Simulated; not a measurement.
An input for the program (SrZrO3 (P4mm)):

```yaml
crystal:
  lattice:
    - [8.353722, 0.0, 0.0]
    - [0.0, 8.353722, 0.0]
    - [0.0, 0.0, 8.549976]
  atoms:
    - { symbol: Sr, position: [0.25, 0.25, 0.279492] }
    - { symbol: Zr, position: [0.0, 0.0, 0.0022995] }
    - { symbol: O, position: [0.0, 0.0, 0.239501] }
    - { symbol: O, position: [0.25, 0.0, 0.475354] }
    - { symbol: O, position: [0.0, 0.25, 0.475354] }
    - { symbol: Sr, position: [0.25, 0.25, 0.779492] }
    - { symbol: Zr, position: [0.0, 0.0, 0.5022995] }
    - { symbol: O, position: [0.0, 0.0, 0.739501] }
    - { symbol: O, position: [0.25, 0.0, 0.975354] }
    - { symbol: O, position: [0.0, 0.25, 0.975354] }
    - { symbol: Sr, position: [0.25, 0.75, 0.279492] }
    - { symbol: Zr, position: [0.0, 0.5, 0.0022995] }
    - { symbol: O, position: [0.0, 0.5, 0.239501] }
    - { symbol: O, position: [0.25, 0.5, 0.475354] }
    - { symbol: O, position: [0.0, 0.75, 0.475354] }
    - { symbol: Sr, position: [0.25, 0.75, 0.779492] }
    - { symbol: Zr, position: [0.0, 0.5, 0.5022995] }
    - { symbol: O, position: [0.0, 0.5, 0.739501] }
    - { symbol: O, position: [0.25, 0.5, 0.975354] }
    - { symbol: O, position: [0.0, 0.75, 0.975354] }
    - { symbol: Sr, position: [0.75, 0.25, 0.279492] }
    - { symbol: Zr, position: [0.5, 0.0, 0.0022995] }
    - { symbol: O, position: [0.5, 0.0, 0.239501] }
    - { symbol: O, position: [0.75, 0.0, 0.475354] }
    - { symbol: O, position: [0.5, 0.25, 0.475354] }
    - { symbol: Sr, position: [0.75, 0.25, 0.779492] }
    - { symbol: Zr, position: [0.5, 0.0, 0.5022995] }
    - { symbol: O, position: [0.5, 0.0, 0.739501] }
    - { symbol: O, position: [0.75, 0.0, 0.975354] }
    - { symbol: O, position: [0.5, 0.25, 0.975354] }
    - { symbol: Sr, position: [0.75, 0.75, 0.279492] }
    - { symbol: Zr, position: [0.5, 0.5, 0.0022995] }
    - { symbol: O, position: [0.5, 0.5, 0.239501] }
    - { symbol: O, position: [0.75, 0.5, 0.475354] }
    - { symbol: O, position: [0.5, 0.75, 0.475354] }
    - { symbol: Sr, position: [0.75, 0.75, 0.779492] }
    - { symbol: Zr, position: [0.5, 0.5, 0.5022995] }
    - { symbol: O, position: [0.5, 0.5, 0.739501] }
    - { symbol: O, position: [0.75, 0.5, 0.975354] }
    - { symbol: O, position: [0.5, 0.75, 0.975354] }
kpoints:
  mp_grid: { grid: [1, 1, 1] }
hamiltonian:
  xc: lda
scf:
  occupations: { method: fixed }
gw:
  n_empty_bands: 624
  ecut_chi: 60.0
  qp_bands: [v1, c1]
  qp_kpoints: band_edges
  screening: { model: contour_deformation }
```

```sh
dft run input.yaml --threads 16 --pin off --max-ram 36864MiB --backend cpu --events-out ev --progress --plain --runs-dir out
```

How long will it take on 16 threads of Arm Neoverse V2, shared host, and how much memory?

It took 16 s; on shared hardware allow 7.9 s to 32 s. Peak host memory was 2.5 GiB. The sizes that set the cost: 11629 plane waves a state, 1 irreducible k points, 784 bands summed, 619 plane waves in the screening and 8 SCF cycles.

The screening grows as filled bands × empty bands × pairs of k points, times the square of the screening basis for the matrix.

[Paths, hosts, dates, memory and timing lines, banners, echoed tables and standing remarks are left out of the program output.]

[Logs are printed without paths, hosts, clocks, repeated set-up lines and the standing remarks that a program may print on its own settings, such as how far it seeks lower states.]

[Runs of the session that timed out or met a known fault of the program may be left out.]

[Cells called generated may have been cut or substituted from an entry of the Crystallography Open Database or the Materials Project.]

[Hosts, paths, dates, database ids (printed as entryN), source tags and the programs' standing remarks are cut or masked in the printed files.]
